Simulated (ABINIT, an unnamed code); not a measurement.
# Excitons of LiBH4 (F-43m) on ever denser meshes, part 2 of 3

Aim: the absorption spectrum of LiBH4 (F-43m) with electron-hole interaction, and what each part of the kernel does.

ABINIT 10.8.3.22 (patched build) and the unnamed code; PBEsol and many-body steps on it, plane waves. Known limits of the many-body steps: not at the basis limit; coarse k mesh; bindings not settled in the k mesh.

So far. Step 5 (Excitons): The lowest state lies at 7.592 eV, 1.127 eV under the direct gap. Step 6 (Triplet (no exchange term)): The lowest triplet lies at 7.474 eV; without spin-orbit coupling triplets are dark, so no spectrum is read.

### Step 7. Beyond Tamm-Dancoff

Level of this step: Bethe-Salpeter equation on PBEsol with a scissors shift, plane waves, norm-conserving pseudopotentials (ABINIT).

Input file run.abi:

```
acell 3*1.0 Angstrom
rprim 
  0.000000000000 2.855319000000 2.855319000000
  2.855319000000 0.000000000000 2.855319000000
  2.855319000000 2.855319000000 -0.000000000000
ntypat 3
znucl 3 5 1
natom 6
typat 1 2 3 3 3 3
xred 
  0.000000000000 0.000000000000 0.000000000000
  0.500000000000 0.500000000000 0.500000000000
  0.376786667500 0.376786667500 0.376786667500
  0.869639997500 0.376786667500 0.376786667500
  0.376786667500 0.376786667500 0.869639997500
  0.376786667500 0.869639997500 0.376786667500
pp_dirpath "pseudos"
pseudos "Li.upf, B.upf, H.upf"
ecut 34
ngkpt 4 4 4
nshiftk 1
shiftk 0 0 0
kptopt 1
chksymbreak 0
istwfk *1
occopt 1
irdwfk 1
optdriver 99
bs_calctype 1
mbpt_sciss 2.422 eV
bs_loband 3
nband 9
bs_exchange_term 1
bs_coulomb_term 11
bs_coupling 1
bs_algorithm 1
bs_freq_mesh 0 13 0.1 eV
zcut 0.15 eV
ecuteps 4
ecutwfn 17
inclvkb 2
irdscr 1
indata_prefix "in"
outdata_prefix "out"
tmpdata_prefix "tmp"
```

On the command line:

```
$ abinit run.abi > log
```

Numbers of over 12 decimals in the logs are rounded to 6 here.

The log of the run:

```text
.Version 10.8.3.22 of ABINIT. v10.8.2 released Aug 2026.

 Symmetries : space group F-4 3 m (#216); Bravais cF (face-center cubic)
[... echo of the input left out ...]
== DATASET  1 ==================================================================
-   mpi_nproc: 1, omp_nthreads: -1 (-1 if OMP is not activated)

--- !DatasetInfo
iteration_state: {dtset: 1, }
dimensions: {natom: 6, nkpt: 8, mband: 9, nsppol: 1, nspinor: 1, nspden: 1, mpw: 1067, }
cutoff_energies: {ecut:  17.0, pawecutdg:  -1.0, }
electrons: {nelect:   1.00000000E+01, charge:   0.00000000E+00, occopt:   1.00000000E+00, tsmear:   1.00000000E-02, }

 Exciton: Calculation of dielectric properties by solving the Bethe-Salpeter equation
 in frequency domain and reciprocal space on a transitions basis set.
 Based on a program developed by L. Reining, V. Olevano, F. Sottile,
 S. Albrecht, and G. Onida. Incorporated in ABINIT by M. Giantomassi.

.Using double precision arithmetic ; gwpc =  8

[... cell and pseudopotentials left out ...]
--------------------------------------------------------------------------------

 ==== K-mesh for the wavefunctions ====
 Number of points in the irreducible wedge :     8
[... list of points left out ...]
 Together with 24 symmetry operations and time-reversal symmetry
 yields    64 points in the full Brillouin Zone.

 ==== Q-mesh for the screening function ====
 Number of points in the irreducible wedge :     8
[... list of points left out ...]
 Together with 24 symmetry operations and time-reversal symmetry
 yields    64 points in the full Brillouin Zone.

 vcoul_init : cutoff-mode = AUXILIARY_FUNCTION
 q-points for optical limit:   1
     1)      0.000010    0.000020    0.000030
 setmesh: FFT mesh size selected  =    24x   24x   24
[...]
q = (  0.000000  0.000000  0.991615) [r.l.u.]
 q = (  0.000000  0.858764  0.858764) [r.l.u.]
 q = (  0.858764  0.000000  0.858764) [r.l.u.]
 q = (  0.858764  0.858764  0.000000) [r.l.u.]
 Number of electrons calculated from density =    9.9946; Expected =   10.0000
 average of density, n =  0.031811
 r_s =    1.9578
 omega_plasma =   17.2046 [eV]

. Writing resonant excitonic Hamiltonian on file out_BSR; file size=   0.00 [Gb].
. Writing coupling excitonic Hamiltonian on file out_BSC; file size=   0.00 [Gb].
. Direct diagonalization of the full excitonic Hamiltonian, Matrix size= 1536
. Using LAPACK sequential version to solve FHv = ev with H positive definite.
 First excitonic eigenvalue:    7.60 [eV].
 Last  excitonic eigenvalue:   16.41 [eV].

 GW  direct gap       8.72  0.00 [eV]
 EXC direct gap       7.60  0.00 [eV]
 EXC binding energy   1.12  0.00 [eV]

 Excitonic eigenvalues up to the GW energy gap [eV]
769 (  7.60  0.00)
770 (  7.62  0.00)
771 (  7.63  0.00)
[...]
802 (  8.71  0.00)
803 (  8.72  0.00)

 Macroscopic dielectric function:
 omega [eV] <KS_RPA_nlf>  <GW_RPA_nlf>  <BSE>
   0.0000   2.9706   0.0000   2.5201   0.0000   2.7498   0.0000
   0.1000   2.9709   0.0009   2.5202   0.0004   2.7501   0.0007
   0.2000   2.9718   0.0018   2.5206   0.0008   2.7508   0.0014
[...]
0.8000   2.9904   0.0075   2.5289   0.0033   2.7647   0.0056
   0.9000   2.9957   0.0085   2.5312   0.0037   2.7687   0.0064

 Writing KS-RPA macroscopic dielectric function without local fields to file: out_RPA_NLF_MDF
 Writing GW-RPA macroscopic dielectric function without local fields to file: out_GW_NLF_MDF
 Writing EXC Macroscopic dielectric function to file: out_EXC_MDF

== END DATASET(S) ==============================================================
================================================================================

 -outvars: echo values of variables after computation  --------
           etotal      0.0000000000E+00
            nband           9
             nkpt           8
          spgroup         216
 [... the other variables as echoed above ...]

 Calculation completed.
```

Hardware: 1 MPI rank of Arm Neoverse V2, shared host.

Numbers from this step:

| Item | Value |
| --- | --- |
| direct gap of the transition levels | 8.719 eV |
| transitions in the window | 768 |
| lowest state | 7.6 eV |
| binding of the lowest state below the direct gap | 1.119 eV |
| Coulomb term of one mesh cell | 0.9810 eV |

The binding is 1.1 times the screened Coulomb term of one mesh cell (0.98 eV), so it is not shown settled.

The lowest state lies at 7.600 eV, 1.119 eV under the direct gap.

### Step 8. RPA with local fields (no direct term)

Edit run.abi of step 7 so:

```diff
@@ -31,8 +31,8 @@
 bs_loband 3
-nband 9
+nband 10
 bs_exchange_term 1
-bs_coulomb_term 11
-bs_coupling 1
-bs_algorithm 1
-bs_freq_mesh 0 13 0.1 eV
+bs_coulomb_term 0
+bs_coupling 0
+bs_algorithm 2
+bs_freq_mesh 0 15 0.1 eV
 zcut 0.15 eV
@@ -42,2 +42,4 @@
 irdscr 1
+bs_haydock_niter 300
+bs_haydock_tol -0.02 0
 indata_prefix "in"
```

On the command line:

```
$ abinit run.abi > log
```

The log of the run:

```text
.Version 10.8.3.22 of ABINIT. v10.8.2 released Aug 2026.

 Symmetries : space group F-4 3 m (#216); Bravais cF (face-center cubic)
[... echo of the input left out ...]
== DATASET  1 ==================================================================
-   mpi_nproc: 1, omp_nthreads: -1 (-1 if OMP is not activated)

--- !DatasetInfo
iteration_state: {dtset: 1, }
dimensions: {natom: 6, nkpt: 8, mband: 10, nsppol: 1, nspinor: 1, nspden: 1, mpw: 1067, }
cutoff_energies: {ecut:  17.0, pawecutdg:  -1.0, }
[...]
0.1000   3.0513   0.0009   2.5870   0.0004   2.5020   0.0004
   0.2000   3.0523   0.0019   2.5874   0.0008   2.5024   0.0007
[...]
0.8000   3.0712   0.0077   2.5958   0.0034   2.5097   0.0029
   0.9000   3.0766   0.0087   2.5982   0.0038   2.5118   0.0033

== END DATASET(S) ==============================================================
================================================================================

 -outvars: echo values of variables after computation  --------
           etotal      0.0000000000E+00
            nband          10
             nkpt           8
          spgroup         216
 [... the other variables as echoed above ...]

 Calculation completed.
```

Numbers from this step:

| Item | Value |
| --- | --- |
| direct gap of the transition levels | 8.719 eV |
| transitions in the window | 960 |

The ε₂ has structure finer than the step of the table below, so its rows give means over 0.5 eV, whole bins alone (the curve runs from 0 to 15 eV). Peaks (eV: height): BSE 9.90: 10.4, 11.60: 6.24, 13.00: 6.38; no electron-hole interaction 9.80: 13.8, 11.20: 7.26, 12.80: 6.93; Kohn-Sham, no shift 7.40: 14.0, 8.80: 7.20, 10.40: 6.99.

Mean over the three Cartesian directions of q; broadening 0.15 eV; transition window only. Limits: finite bands, cutoff and mesh; coarse k mesh. Table of ε₂ by photon energy; means over each step:

| photon energy (eV) | BSE | no electron-hole interaction | Kohn-Sham, no shift |
| --- | --- | --- | --- |
| 0.5 | 0.00184 | 0.00212 | 0.00475 |
| 1.0 | 0.00370 | 0.00428 | 0.00972 |
| 1.5 | 0.00570 | 0.00657 | 0.0152 |
| 2.0 | 0.00782 | 0.00906 | 0.0216 |
| 2.5 | 0.0102 | 0.0118 | 0.0294 |
| 3.0 | 0.0129 | 0.0150 | 0.0395 |
| 3.5 | 0.0161 | 0.0188 | 0.0531 |
| 4.0 | 0.0199 | 0.0234 | 0.0728 |
| 4.5 | 0.0246 | 0.0291 | 0.104 |
| 5.0 | 0.0306 | 0.0364 | 0.162 |
| 5.5 | 0.0386 | 0.0463 | 0.301 |
| 6.0 | 0.0496 | 0.0601 | 1.18 |
| 6.5 | 0.0659 | 0.0808 | 2.49 |
| 7.0 | 0.0921 | 0.114 | 6.42 |
| 7.5 | 0.141 | 0.178 | 10.0 |
| 8.0 | 0.267 | 0.347 | 3.40 |
| 8.5 | 1.16 | 1.54 | 4.03 |
| 9.0 | 1.92 | 2.69 | 6.36 |
| 9.5 | 4.86 | 7.42 | 2.76 |
| 10.0 | 8.29 | 9.15 | 2.99 |
| 10.5 | 2.84 | 2.98 | 5.54 |
| 11.0 | 2.82 | 4.75 | 3.04 |
| 11.5 | 5.20 | 5.82 | 1.78 |
| 12.0 | 2.53 | 2.57 | 1.11 |
| 12.5 | 2.12 | 3.53 | 0.725 |
| 13.0 | 5.31 | 5.27 | 0.476 |
| 13.5 | 4.64 | 2.74 | 0.280 |
| 14.0 | 3.30 | 1.69 | 0.144 |
| 14.5 | 2.90 | 1.01 | 0.0850 |

### Step 9. Dielectric constant by perturbation theory

This step: unnamed code; DFT, PBEsol, linear response to an electric field, plane waves, PAW.

The response to a uniform field gives ε∞, a yardstick for the screening that GW builds on its mesh.

Input file input.yaml:

```yaml
crystal:
  lattice:
    - [0.0, 2.855319, 2.855319]
    - [2.855319, 0.0, 2.855319]
    - [2.855319, 2.855319, 0.0]
  atoms:
    - { symbol: Li, position: [0.0, 0.0, 0.0] }
    - { symbol: B, position: [0.5, 0.5, 0.5] }
    - { symbol: H, position: [0.3767866675, 0.3767866675, 0.3767866675] }
    - { symbol: H, position: [0.8696399975, 0.3767866675, 0.3767866675] }
    - { symbol: H, position: [0.3767866675, 0.3767866675, 0.8696399975] }
    - { symbol: H, position: [0.3767866675, 0.8696399975, 0.3767866675] }
kpoints:
  mp_grid: { grid: [6, 6, 6] }
hamiltonian:
  xc: pbesol
scf:
  occupations: { method: fixed }
dielectric: {}
```

On the command line:

```
$ dft run input.yaml --threads 1 --pin off --max-ram 1382MiB --backend cpu --events-out ev --progress --plain --runs-dir out
```

The log of the run:

```text
Engine: dft, aarch64-unknown-linux-gnu
Pseudopotentials: kind: paw
Pseudopotential: Li, paw, valence charge 3, recommended cutoff 420 eV (normal), Li.paw
Pseudopotential: B, paw, valence charge 3, recommended cutoff 420 eV (normal), B.paw
Pseudopotential: H, paw, valence charge 1, recommended cutoff 420 eV (normal), H.paw
Functional definition: PBEsol
  exchange = pbesol_x
  correlation = pbesol_c
[...]
site 2:
[...]
site 3:
[...]
site 4:
[...]
0.11206    0.11206   -0.27221
    site 5:
        -0.27221    0.11206   -0.11206
         0.11206   -0.27221    0.11206
        -0.11206    0.11206   -0.27221
  Z* charge neutrality: 6.171e-4 e pre-enforcement
  solved inside a basis spanned on kpoints, on 6×6×6 k-points, its susceptibility summed on 10×10×10: ε∞ is read to err by 7.0e-3, Z* by 4.5e-3 e (field_mesh: kpoints solves on kpoints); Z* is corrected for what the basis lacks
[key lines of the parts left out:]
SCF converged after 7 iterations
Free energy (F): -419.823731 eV
Fermi energy:    -1.263733 eV
```

The job ended after 14 s (1 thread; peak memory 0.34 GiB).

The field response gives a mean ε∞ of 3.03, which the model screening below takes as its input.

### Step 10. Model screening

This step: ABINIT 10.8.3.22 (patched build); Bethe-Salpeter equation on PBEsol with a scissors shift, plane waves, norm-conserving pseudopotentials.

Edit run.abi of step 8 so:

```diff
@@ -33,3 +33,3 @@
 bs_exchange_term 1
-bs_coulomb_term 0
+bs_coulomb_term 21
 bs_coupling 0
@@ -41,3 +41,4 @@
 inclvkb 2
-irdscr 1
+mdf_epsinf 3.03
+irdden 1
 bs_haydock_niter 300
```

On the command line:

```
$ abinit run.abi > log
```

The log of the run:

```text
.Version 10.8.3.22 of ABINIT. v10.8.2 released Aug 2026.

 Symmetries : space group F-4 3 m (#216); Bravais cF (face-center cubic)
[... echo of the input left out ...]
== DATASET  1 ==================================================================
-   mpi_nproc: 1, omp_nthreads: -1 (-1 if OMP is not activated)

--- !DatasetInfo
iteration_state: {dtset: 1, }
dimensions: {natom: 6, nkpt: 8, mband: 10, nsppol: 1, nspinor: 1, nspden: 1, mpw: 1067, }
cutoff_energies: {ecut:  17.0, pawecutdg:  -1.0, }
[...]
0.1000   3.0513   0.0009   2.5870   0.0004   2.8625   0.0007
   0.2000   3.0523   0.0019   2.5874   0.0008   2.8632   0.0014
[...]
0.8000   3.0712   0.0077   2.5958   0.0034   2.8773   0.0057
   0.9000   3.0766   0.0087   2.5982   0.0038   2.8813   0.0064

== END DATASET(S) ==============================================================
================================================================================

 -outvars: echo values of variables after computation  --------
           etotal      0.0000000000E+00
            nband          10
             nkpt           8
          spgroup         216
 [... the other variables as echoed above ...]

 Calculation completed.
```

This step gave:

| Property | Result |
| --- | --- |
| direct gap of the transition levels | 8.719 eV |
| transitions in the window | 960 |
| Coulomb term of one mesh cell | 0.9368 eV |

### Step 11. Empty states on the mesh, 6×6×6 mesh, 23 bands

This step: DFT, PBEsol, plane waves, norm-conserving pseudopotentials.

Edit run.abi of step 10 so:

```diff
@@ -19,28 +19,15 @@
 ecut 34
-ngkpt 4 4 4
+ngkpt 6 6 6
 nshiftk 1
-shiftk 0 0 0
-kptopt 1
+shiftk 0.11 0.21 0.31
+kptopt 3
 chksymbreak 0
+iscf -2
+irdden 1
 istwfk *1
-occopt 1
-irdwfk 1
-optdriver 99
-bs_calctype 1
-mbpt_sciss 2.422 eV
-bs_loband 3
-nband 10
-bs_exchange_term 1
-bs_coulomb_term 21
-bs_coupling 0
-bs_algorithm 2
-bs_freq_mesh 0 15 0.1 eV
-zcut 0.15 eV
-ecuteps 4
-ecutwfn 17
-inclvkb 2
-mdf_epsinf 3.03
-irdden 1
-bs_haydock_niter 300
-bs_haydock_tol -0.02 0
+nband 23
+nbdbuf 4
+tolwfr 1e-09
+nstep 60
+prtvol 0
 indata_prefix "in"
```

On the command line:

```
$ abinit run.abi > log
```

The log of the run:

```text
.Version 10.8.3.22 of ABINIT. v10.8.2 released Aug 2026.

 Symmetries : space group F-4 3 m (#216); Bravais cF (face-center cubic)
[... echo of the input left out ...]
== DATASET  1 ==================================================================
-   mpi_nproc: 1, omp_nthreads: -1 (-1 if OMP is not activated)

--- !DatasetInfo
iteration_state: {dtset: 1, }
dimensions: {natom: 6, nkpt: 216, mband: 23, nsppol: 1, nspinor: 1, nspden: 1, mpw: 2996, }
cutoff_energies: {ecut:  34.0, pawecutdg:  -1.0, }
[...]
-1.67502   -0.35684   -0.07294   -0.07150   -0.07110    0.19608    0.24751    0.25330
   0.25341    0.32948    0.37721    0.38688    0.38885    0.45786    0.46729    0.68292
   0.78940    0.79013    0.79424    0.96616    0.97080    0.97517    1.08764
 prteigrs : prtvol=0 or 1, do not print more k-points.

== END DATASET(S) ==============================================================
================================================================================

 -outvars: echo values of variables after computation  --------
            nband          23
             nkpt         216
          spgroup         216
 [... the other variables as echoed above ...]

 Calculation completed.
```

Numbers from this step:

```yaml
gap: 6.038 eV
k_of_the_valence_top: 0.0183, 0.035, 0.0517
k_of_the_conduction_bottom: -0.4817, -0.465, -0.4483
least_direct_gap: 6.337 eV
k_points_computed: 216
lowest_point_of_the_top_converged_band_above_the_valence_top: 22.06 eV
```

On this mesh the gap is 6.038 eV.

### Step 12. Denser, shifted k mesh (6×6×6)

This step: Bethe-Salpeter equation on PBEsol with a scissors shift, plane waves, norm-conserving pseudopotentials.

Edit run.abi of step 11 so:

```diff
@@ -24,10 +24,23 @@
 chksymbreak 0
-iscf -2
+istwfk *1
+occopt 1
+irdwfk 1
+optdriver 99
+bs_calctype 1
+mbpt_sciss 2.422 eV
+bs_loband 3
+nband 10
+bs_exchange_term 1
+bs_coulomb_term 21
+bs_coupling 0
+bs_algorithm 2
+bs_freq_mesh 0 15 0.1 eV
+zcut 0.15 eV
+ecuteps 3
+ecutwfn 17
+inclvkb 2
+mdf_epsinf 3.03
 irdden 1
-istwfk *1
-nband 23
-nbdbuf 4
-tolwfr 1e-09
-nstep 60
-prtvol 0
+bs_haydock_niter 300
+bs_haydock_tol -0.02 0
 indata_prefix "in"
```

On the command line:

```
$ abinit run.abi > log
```

The log of the run:

```text
.Version 10.8.3.22 of ABINIT. v10.8.2 released Aug 2026.

 Symmetries : space group F-4 3 m (#216); Bravais cF (face-center cubic)
[... echo of the input left out ...]
== DATASET  1 ==================================================================
-   mpi_nproc: 1, omp_nthreads: -1 (-1 if OMP is not activated)

--- !DatasetInfo
iteration_state: {dtset: 1, }
dimensions: {natom: 6, nkpt: 216, mband: 10, nsppol: 1, nspinor: 1, nspden: 1, mpw: 1061, }
cutoff_energies: {ecut:  17.0, pawecutdg:  -1.0, }
[...]
0.1000   2.9827   0.0009   2.5401   0.0004   2.8939   0.0007
   0.2000   2.9836   0.0017   2.5405   0.0008   2.8946   0.0015
[...]
0.8000   3.0011   0.0071   2.5485   0.0032   2.9096   0.0061
   0.9000   3.0061   0.0080   2.5507   0.0036   2.9139   0.0069

== END DATASET(S) ==============================================================
================================================================================

 -outvars: echo values of variables after computation  --------
           etotal      0.0000000000E+00
            nband          10
             nkpt         216
          spgroup         216
 [... the other variables as echoed above ...]

 Calculation completed.
```

Numbers from this step:

- direct gap of the transition levels: 8.759 eV
- transitions in the window: 3240
- Coulomb term of one mesh cell: 0.6245 eV

### Step 13. Empty states on the mesh, 8×8×8 mesh, 23 bands

This step: DFT, PBEsol, plane waves, norm-conserving pseudopotentials.

Edit run.abi of step 12 so:

```diff
@@ -19,3 +19,3 @@
 ecut 34
-ngkpt 6 6 6
+ngkpt 8 8 8
 nshiftk 1
@@ -24,23 +24,10 @@
 chksymbreak 0
+iscf -2
+irdden 1
 istwfk *1
-occopt 1
-irdwfk 1
-optdriver 99
-bs_calctype 1
-mbpt_sciss 2.422 eV
-bs_loband 3
-nband 10
-bs_exchange_term 1
-bs_coulomb_term 21
-bs_coupling 0
-bs_algorithm 2
-bs_freq_mesh 0 15 0.1 eV
-zcut 0.15 eV
-ecuteps 3
-ecutwfn 17
-inclvkb 2
-mdf_epsinf 3.03
-irdden 1
-bs_haydock_niter 300
-bs_haydock_tol -0.02 0
+nband 23
+nbdbuf 4
+tolwfr 1e-09
+nstep 60
+prtvol 0
 indata_prefix "in"
```

On the command line:

```
$ abinit run.abi > log
```

The log of the run:

```text
.Version 10.8.3.22 of ABINIT. v10.8.2 released Aug 2026.

 Symmetries : space group F-4 3 m (#216); Bravais cF (face-center cubic)
[... echo of the input left out ...]
== DATASET  1 ==================================================================
-   mpi_nproc: 1, omp_nthreads: -1 (-1 if OMP is not activated)

--- !DatasetInfo
iteration_state: {dtset: 1, }
dimensions: {natom: 6, nkpt: 512, mband: 23, nsppol: 1, nspinor: 1, nspden: 1, mpw: 3003, }
cutoff_energies: {ecut:  34.0, pawecutdg:  -1.0, }
[...]
-1.67502   -0.35711   -0.07205   -0.07123   -0.07101    0.19535    0.24961    0.25299
   0.25306    0.32729    0.38087    0.38672    0.38785    0.45649    0.46218    0.68328
   0.79180    0.79220    0.79455    0.96833    0.97104    0.97349    1.10110
 prteigrs : prtvol=0 or 1, do not print more k-points.

== END DATASET(S) ==============================================================
================================================================================

 -outvars: echo values of variables after computation  --------
            nband          23
             nkpt         512
          spgroup         216
 [... the other variables as echoed above ...]

 Calculation completed.
```

This step gave:

| Item | Value |
| --- | --- |
| gap | 6.018 eV |
| k of the valence top | 0.0138, 0.0263, 0.0388 |
| k of the conduction bottom | -0.4862, -0.4737, -0.4612 |
| least direct gap | 6.320 eV |
| k points computed | 512 |
| lowest point of the top converged band, above the valence top | 21.43 eV |

On this mesh the gap is 6.018 eV.

(Part 2 of 3 ends here.)

[Paths, hosts, dates, memory and timing lines, banners, echoed tables and standing remarks are left out of the program output.]

[Logs are printed without paths, hosts, clocks, repeated set-up lines and the standing remarks that a program may print on its own settings, such as how far it seeks lower states.]

[Runs of the session that timed out or met a known fault of the program may be left out.]

[Hosts, paths, dates, database ids (printed as entryN), source tags and the programs' standing remarks are cut or masked in the printed files.]

[G0W0 gaps are taken among the corrected bands and points alone; a level outside them can change the order at an edge.]

[Where the unnamed code stands beside ABINIT at settings called matched, ABINIT's density can come from a denser mesh and the files from another edition; pairs whose starting gaps differed by over 0.03 eV were left out, so agreement reads better than it is.]
